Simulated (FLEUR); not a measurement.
## LaNiO3: which magnetic order is lowest

Does LaNiO3 prefer parallel or opposed moments?

Method: PBE with U = 6 eV on Ni d; all-electron FLAPW, Dirac cores, scalar-relativistic bands, in FLEUR MaX-R8.1.

**1. Set-up**

The structure is trigonal, space group R-3c (No. 167). The conventional cell has a = 5.454 Å, b = 5.454 Å, c = 13.106 Å, α = 90.00°, β = 90.00°, γ = 120.00°. Nearest to La lie 12 O at 2.47 to 2.98 Å. Nearest to Ni lie 6 O at 1.93 Å. O has 2 Ni at 1.93 Å and 4 La at 2.47 to 2.98 Å nearest. Farther neighbours and most contacts between anions are not listed.

As a file:

```cif
data_structure
_symmetry_space_group_name_H-M 'P 1'
_symmetry_Int_Tables_number 1
_cell_length_a 5.3851
_cell_length_b 5.3851
_cell_length_c 5.3851
_cell_angle_alpha 60.843
_cell_angle_beta 60.843
_cell_angle_gamma 60.843
_cell_volume 112.53
loop_
_atom_site_label
_atom_site_type_symbol
_atom_site_fract_x
_atom_site_fract_y
_atom_site_fract_z
_atom_site_occupancy
La1 La 0.25000 0.25000 0.25000 1
La2 La 0.75000 0.75000 0.75000 1
Ni3 Ni 0.00000 0.00000 0.00000 1
Ni4 Ni 0.50000 0.50000 0.50000 1
O5 O 0.79670 0.70330 0.25000 1
O6 O 0.25000 0.79670 0.70330 1
O7 O 0.70330 0.25000 0.79670 1
O8 O 0.20330 0.29670 0.75000 1
O9 O 0.75000 0.20330 0.29670 1
O10 O 0.29670 0.75000 0.20330 1
```

**2. Run 1 (ferro ++)**

The parallel start is the test of whether parallel moments hold. A Hubbard U acts on the open shell, since semilocal functionals spread its electrons too much.

inpgen writes inp.xml from crystal.txt; cutoffs, mixing, functional, smearing and local orbitals are then set in the file. The k list default-1 (kpts.xml, not shown) is a Γ-centred 6×6×6 mesh; where the ranks do not divide the number of points, some are split in two of half the weight.

inp.xml

```
<?xml version="1.0" encoding="UTF-8" standalone="no"?>
<fleurInput fleurInputVersion="0.39">
   <comment>
      LaNiO3
   </comment>
   <calculationSetup>
      <cutoffs Kmax="4.4" Gmax="13.2" GmaxXC="13.2" numbands="0"/>
      <scfLoop itmax="120" minDistance="0.0001" maxIterBroyd="15" imix="Anderson" alpha="0.05" precondParam="0.0" spinf="2.0" sdNocoIR="T"/>
      <coreElectrons ctail="T" frcor="F" kcrel="0" coretail_lmax="0"/>
      <xcFunctional name="pbe" relativisticCorrections="F"/>
      <magnetism jspins="2"/>
      <soc l_soc="F" theta="0.0" phi="0.0" spav="F"/>
      <expertModes spex="0" secvar="F"/>
      <geometryOptimization l_f="F" forcealpha="1.0" forcemix="BFGS" epsdisp="0.00001" epsforce="0.00001"/>
      <ldaU l_linMix="F" mixParam="0.05" spinf="1.0"/>
   </calculationSetup>
   <cell>
      <bzIntegration valenceElectrons="94.0" mode="hist" fermiSmearingEnergy="0.00183747">
         <kPointListSelection listName="default-1"/>
         <xi:include xmlns:xi="http://www.w3.org/2001/XInclude" href="kpts.xml"> </xi:include>
      </bzIntegration>
      <xi:include xmlns:xi="http://www.w3.org/2001/XInclude" href="sym.xml"> </xi:include>
      <bulkLattice scale="1.0">
         <bravaisMatrix>
            <row-1>    5.1529051965781765     2.9750312023113725     8.2557095113667458</row-1>
            <row-2>   -5.1529051965781765     2.9750312023113725     8.2557095113667458</row-2>
            <row-3>    0.0000000000000000    -5.9500624047361290     8.2557095113100534</row-3>
         </bravaisMatrix>
      </bulkLattice>
   </cell>
   <atomSpecies>
      <species name="Lanthanum (La)" element="La" atomicNumber="57">
         <mtSphere radius="2.8" gridPoints="925" logIncrement="0.014"/>
         <atomicCutoffs lmax="10" lnonsphr="8"/>
         <electronConfig flipSpins="F">
            <coreConfig>(1s1/2) (2s1/2) (2p1/2) (2p3/2) (3s1/2) (3p1/2) (3p3/2) (4s1/2) (3d3/2) (3d5/2) (4p1/2) (4p3/2) (4d3/2) (4d5/2)</coreConfig>
            <valenceConfig>(5s1/2) (5p1/2) (5p3/2) (6s1/2) (5d3/2) (5d5/2)</valenceConfig>
            <stateOccupation state="(5d3/2)" spinUp="0.200000" spinDown="0.200000"/>
            <stateOccupation state="(5d5/2)" spinUp="0.300000" spinDown="0.300000"/>
         </electronConfig>
         <energyParameters s="6" p="6" d="5" f="4"/>
         <lo type="SCLO" l="0" n="5" eDeriv="0"/>
         <lo type="SCLO" l="1" n="5" eDeriv="0"/>
      </species>
      <species name="Nickel (Ni2.001" element="Ni" atomicNumber="28">
         <mtSphere radius="2.28" gridPoints="753" logIncrement="0.016"/>
         <atomicCutoffs lmax="8" lnonsphr="6"/>
         <electronConfig flipSpins="F">
            <coreConfig>(1s1/2) (2s1/2) (2p1/2) (2p3/2)</coreConfig>
            <valenceConfig>(3s1/2) (3p1/2) (3p3/2) (4s1/2) (3d3/2) (3d5/2)</valenceConfig>
            <stateOccupation state="(3d3/2)" spinUp="2.0" spinDown="1.2"/>
            <stateOccupation state="(3d5/2)" spinUp="3.0" spinDown="1.8"/>
         </electronConfig>
         <energyParameters s="4" p="4" d="3" f="4"/>
         <ldaU l="2" U="6.0" J="0.0" l_amf="F"/>
         <lo type="SCLO" l="0" n="3" eDeriv="0"/>
         <lo type="SCLO" l="1" n="3" eDeriv="0"/>
      </species>
      <species name="Oxygen (O)" element="O" atomicNumber="8">
         <mtSphere radius="1.29" gridPoints="427" logIncrement="0.024"/>
         <atomicCutoffs lmax="6" lnonsphr="4"/>
         <electronConfig flipSpins="F">
            <coreConfig>(1s1/2)</coreConfig>
            <valenceConfig>(2s1/2) (2p1/2) (2p3/2)</valenceConfig>
            <stateOccupation state="(2p1/2)" spinUp="0.666667" spinDown="0.666667"/>
            <stateOccupation state="(2p3/2)" spinUp="1.333333" spinDown="1.333333"/>
         </electronConfig>
         <energyParameters s="2" p="2" d="3" f="4"/>
      </species>
   </atomSpecies>
   <atomGroups>
      <atomGroup species="Lanthanum (La)">
         <relPos label="                   1">1.000/4.000 1.000/4.000 1.000/4.000</relPos>
         <relPos label="                   2">-1.000/4.000 -1.000/4.000 -1.000/4.000</relPos>
         <force calculate="T" relaxXYZ="TTT"/>
      </atomGroup>
      <atomGroup species="Nickel (Ni2.001">
         <relPos label="                   3">.0000000000 .0000000000 .0000000000</relPos>
         <relPos label="                   4">1.000/2.000 1.000/2.000 1.000/2.000</relPos>
         <force calculate="T" relaxXYZ="TTT"/>
      </atomGroup>
      <atomGroup species="Oxygen (O)">
         <relPos label="                   5">-.2033000000 -.2967000000 1.000/4.000</relPos>
         <relPos label="                   6">1.000/4.000 -.2033000000 -.2967000000</relPos>
         <relPos label="                   7">-.2967000000 1.000/4.000 -.2033000000</relPos>
         <relPos label="                   8">.2033000000 .2967000000 -1.000/4.000</relPos>
         <relPos label="                   9">-1.000/4.000 .2033000000 .2967000000</relPos>
         <relPos label="                  10">.2967000000 -1.000/4.000 .2033000000</relPos>
         <force calculate="T" relaxXYZ="TTT"/>
      </atomGroup>
   </atomGroups>
   <output dos="F" band="F" slice="F">
      <bandDOS minEnergy="-.5*Htr" maxEnergy="0.5*Htr" sigma="0.015" storeEVData="T"/>
      <plotting iplot="0" polar="F">
         <plot TwoD="T" vec1="  1.0  0.0  0.0" vec2="  0.0  1.0  0.0" vec3="  0.0  0.0  1.0" zero="  0.0  0.0  0.0" file="plot"/>
      </plotting>
      <moessbauerParams electricFieldGradient="F" isomerShift="F" coreHyperfine="F" valenceHyperfine="F"/>
   </output>
</fleurInput>
```

crystal.txt

```
LaNiO3
&input film=F cartesian=F /
2.72680000001  1.57431871401  4.36873333331
-2.72680000001  1.57431871401  4.36873333331
0.00000000000  -3.14863742808  4.36873333328
1.8897261246
1.0 1.0 1.0

10
57 0.25000000000  0.25000000000  0.25000000000
57 0.75000000000  0.75000000000  0.75000000000
28 0.00000000000  0.00000000000  0.00000000000 : 2.001
28 0.50000000000  0.50000000000  0.50000000000 : 2.001
8 0.79670000000  0.70330000000  0.25000000000
8 0.25000000000  0.79670000000  0.70330000000
8 0.70330000000  0.25000000000  0.79670000000
8 0.20330000000  0.29670000000  0.75000000000
8 0.75000000000  0.20330000000  0.29670000000
8 0.29670000000  0.75000000000  0.20330000000

&kpt div1=6 div2=6 div3=6 gamma=T /
```

On the command line:

```console
$ OMP_NUM_THREADS=1 inpgen -f crystal.txt > inpgen.log  # inp.xml is then edited as shown
$ OMP_NUM_THREADS=1 mpirun -n 4 fleur_MPI > fleur.log
```

The program printed:

```text
Welcome to FLEUR        (www.flapw.de)
      MaX-Release 8.1          (www.max-centre.eu)

 ========== k-point set info ==========
 Selected k-point list: default-1
 k-point list type: mesh
 6 x 6 x 6
 Number of k points: 32

 ------------Calculation Setup---------------------------
 Number of MPI-tasks      :            4
 Number of PE/node        :            4
 Number of OMP-threads    :            1
 k-points in parallel     :            4
 pe's per k-point         :            1
 No of k-point loops      :            8
 Eigenvalue solver        :       lapack
 Number of basis functions:         1169
 Approximate size of matrices (H+S) per k-point:         0.020 GB
 --------------------------------------------------------
 no density matrix found ... skipping LDA+U
 Reset of history
 Iteration:     1   Distance:      31.59889185 me/bohr^3
 Iteration:     2   Distance:      30.27282000 me/bohr^3
 Iteration:     3   Distance:      27.34392358 me/bohr^3
 Iteration:     4   Distance:      17.09995706 me/bohr^3
 Iteration:     5   Distance:      13.04159142 me/bohr^3
 Iteration:     6   Distance:       8.32190621 me/bohr^3
 Iteration:     7   Distance:       2.79213920 me/bohr^3
 Iteration:     8   Distance:       1.35660757 me/bohr^3
 Iteration:     9   Distance:       0.99097904 me/bohr^3
 Iteration:    10   Distance:       0.64208705 me/bohr^3
[... 14 iterations left out ...]
 Iteration:    25   Distance:       0.00520267 me/bohr^3
 Iteration:    26   Distance:       0.00306997 me/bohr^3
 Iteration:    27   Distance:       0.00250111 me/bohr^3
 Iteration:    28   Distance:       0.00174897 me/bohr^3
 Iteration:    29   Distance:       0.00398282 me/bohr^3
 Iteration:    30   Distance:       0.00066345 me/bohr^3
 Iteration:    31   Distance:       0.00064802 me/bohr^3
 Iteration:    32   Distance:       0.00054030 me/bohr^3
 Iteration:    33   Distance:       0.00016979 me/bohr^3
 Iteration:    34   Distance:       0.00007915 me/bohr^3

 ********************************************************************
 Run finished successfully
 Stop message:
   all done
 ********************************************************************

--- out.xml (last complete iteration) ---
<iteration numberForCurrentRun="   34" overallNumber="   34">
         [... left out ...]
         <bandgap value="0.0329927661" units="eV"/>
         <sumValenceSingleParticleEnergies value="-14.6268278322" units="Htr"/>
         <FermiEnergy value="0.5633572271" units="Htr"/>
         <valenceDensity>
            <mtCharges spin="1">
               <mtCharge atomType="1" total="4.3029772" s="1.0193622" p="2.8632500" d="0.2877992" f="0.1159114"/>
               <mtCharge atomType="2" total="9.2369290" s="1.1971292" p="3.2644162" d="4.6942083" f="0.0584809"/>
               <mtCharge atomType="3" total="1.9859705" s="0.6409834" p="1.3428221" d="0.0018788" f="0.0002379"/>
            </mtCharges>
            <mtCharges spin="2">
               <mtCharge atomType="1" total="4.2958247" s="1.0187982" p="2.8636479" d="0.2824122" f="0.1139836"/>
               <mtCharge atomType="2" total="7.9279964" s="1.1810074" p="3.2566904" d="3.4053139" f="0.0607242"/>
               <mtCharge atomType="3" total="2.0666453" s="0.6351680" p="1.4298373" d="0.0013914" f="0.0002096"/>
            </mtCharges>
            <spinDependentCharge spin="1" total="48.0000000" interstitial="9.0043645" mtSpheres="38.9956355"/>
            <spinDependentCharge spin="2" total="46.0000000" interstitial="9.1524858" mtSpheres="36.8475142"/>
            <totalCharge value="94.0000000000"/>
         </valenceDensity>
         [... left out ...]
         <allElectronCharges>
            <spinDependentCharge spin="1" total="110.0000000" interstitial="9.0045989" mtSpheres="100.9954011"/>
            <spinDependentCharge spin="2" total="108.0000000" interstitial="9.1527201" mtSpheres="98.8472798"/>
            <totalCharge value="217.9999999644"/>
         </allElectronCharges>
         <magneticMomentsInMTSpheres units="muBohr">
            <globalMagMoment atomType="1" vec="0.00000   0.00000   0.00715"/>
            <localMagMoment atomType="1" vec="0.00000   0.00000   0.00715"/>
            <globalMagMoment atomType="2" vec="0.00000   0.00000   1.30893"/>
            <localMagMoment atomType="2" vec="0.00000   0.00000   1.30893"/>
            <globalMagMoment atomType="3" vec="0.00000   0.00000  -0.08067"/>
            <localMagMoment atomType="3" vec="0.00000   0.00000  -0.08067"/>
         </magneticMomentsInMTSpheres>
         <moessbauerParams unitsHFF="kG" unitsIS="e/bohr^3" unitsEFG="Htr/bohr^2">
         </moessbauerParams>
         <totalEnergy value="   -20488.5479928010" units="Htr">
            <sumOfEigenvalues value="   -12386.2779934531">
               <coreElectrons value="-12371.6511656209"/>
               <valenceElectrons value="-14.6268278322"/>
            </sumOfEigenvalues>
            <densityCoulombPotentialIntegral value="-33349.0856841596"/>
            <densityEffectivePotentialIntegral value="-34113.7508623287"/>
            <chargeDenXCDenIntegral value="-586.9415895562"/>
            <FockExchangeEnergyValence value="0.0000000000"/>
            <FockExchangeEnergyCore value="0.0000000000"/>
            <atomTypeDependentContributions atomType="1">
               <electronNucleiInteractionDifferentMTs value="20644.1541804601"/>
               <MadelungTerm value="-80.3482513801"/>
            </atomTypeDependentContributions>
            <atomTypeDependentContributions atomType="2">
               <electronNucleiInteractionDifferentMTs value="3650.3873465461"/>
               <MadelungTerm value="-26.1991427209"/>
            </atomTypeDependentContributions>
            <atomTypeDependentContributions atomType="3">
               <electronNucleiInteractionDifferentMTs value="509.7149821580"/>
               <MadelungTerm value="-45.3573114596"/>
            </atomTypeDependentContributions>
            <dftUCorrection value="-1.6247846843"/>
            <tkbTimesEntropy value="0.0003948512"/>
            <freeEnergy value="-20488.5483876521"/>
            <extrapolationTo0K value="-20488.5481902265"/>
         </totalEnergy>
         <ldaUDensityMatrix>
            <densityMatrixFor spin="1" atomType="2" uIndex="1" l="2" U="6.00000000" J="0.00000000">
               (+0.94311,+0.00000) (+0.00000,+0.00000) (+0.00000,+0.00000) (+0.02765,-0.03453) (+0.00000,+0.00000)
               (+0.00000,+0.00000) (+0.91662,+0.00000) (+0.00000,+0.00000) (+0.00000,+0.00000) (-0.02765,+0.03453)
               (+0.00000,+0.00000) (+0.00000,+0.00000) (+0.97476,+0.00000) (+0.00000,+0.00000) (+0.00000,+0.00000)
               (+0.02765,+0.03453) (+0.00000,+0.00000) (+0.00000,+0.00000) (+0.91662,+0.00000) (+0.00000,+0.00000)
               (+0.00000,+0.00000) (-0.02765,-0.03453) (+0.00000,+0.00000) (+0.00000,+0.00000) (+0.94311,+0.00000)
            </densityMatrixFor>
            <densityMatrixFor spin="2" atomType="2" uIndex="1" l="2" U="6.00000000" J="0.00000000">
               (+0.72458,+0.00000) (+0.00000,+0.00000) (+0.00000,+0.00000) (+0.10306,-0.32818) (+0.00000,+0.00000)
               (+0.00000,+0.00000) (+0.49253,+0.00000) (+0.00000,+0.00000) (+0.00000,+0.00000) (-0.10306,+0.32818)
               (+0.00000,+0.00000) (+0.00000,+0.00000) (+0.97109,+0.00000) (+0.00000,+0.00000) (+0.00000,+0.00000)
               (+0.10306,+0.32818) (+0.00000,+0.00000) (+0.00000,+0.00000) (+0.49253,+0.00000) (+0.00000,+0.00000)
               (+0.00000,+0.00000) (-0.10306,-0.32818) (+0.00000,+0.00000) (+0.00000,+0.00000) (+0.72458,+0.00000)
            </densityMatrixFor>
         </ldaUDensityMatrix>
         <ldaUDensityMatrixConvergence>
            <distance spin="1" distance="0.000001"/>
            <distance spin="2" distance="0.000003"/>
         </ldaUDensityMatrixConvergence>
         <densityConvergence units="me/bohr^3">
            <chargeDensity spin="1" distance="0.0000440251"/>
            <chargeDensity spin="2" distance="0.0000477731"/>
            <overallChargeDensity distance="0.0000791469"/>
            <spinDensity distance="0.0000466554"/>
         </densityConvergence>
      </iteration>
```

Wall time 6.9 min (4 MPI ranks of Arm Neoverse V1, shared host); peak memory 0.57 GiB.

Spin moment in the muffin-tin sphere by atom:

| atom | spin moment in the muffin-tin sphere (μB) |
| --- | --- |
| La1 | 0.01 |
| La2 | 0.01 |
| Ni3 | 1.31 |
| Ni4 | 1.31 |
| O5 | -0.08 |
| O6 | -0.08 |
| O7 | -0.08 |
| O8 | -0.08 |
| O9 | -0.08 |
| O10 | -0.08 |

Numbers from this step:

```yaml
free_energy: -557521.8038 eV
program_s_band_gap_on_this_mesh_in_a_metal_only_a_level_spacing: 0.03299 eV
magnetization: 2 μB
final_state: ferromagnetic, with opposed induced moments
```

After 34 cycles the largest moment stands at 1.31 μB.

(Part 1 of 2 ends here.)

[Logs and program files are shortened in this print: banners, set-up blocks, solver, clock and traceback lines can be left out without a mark of their own.]

[Logs are printed without paths, hosts, clocks, repeated set-up lines and the standing remarks that a program may print on its own settings, such as how far it seeks lower states.]

[Hosts, paths, dates, database ids (printed as entryN), source tags and the programs' standing remarks are cut or masked in the printed files.]

[Where a cell is said to come from a database of computed structures, the database is the Materials Project.]
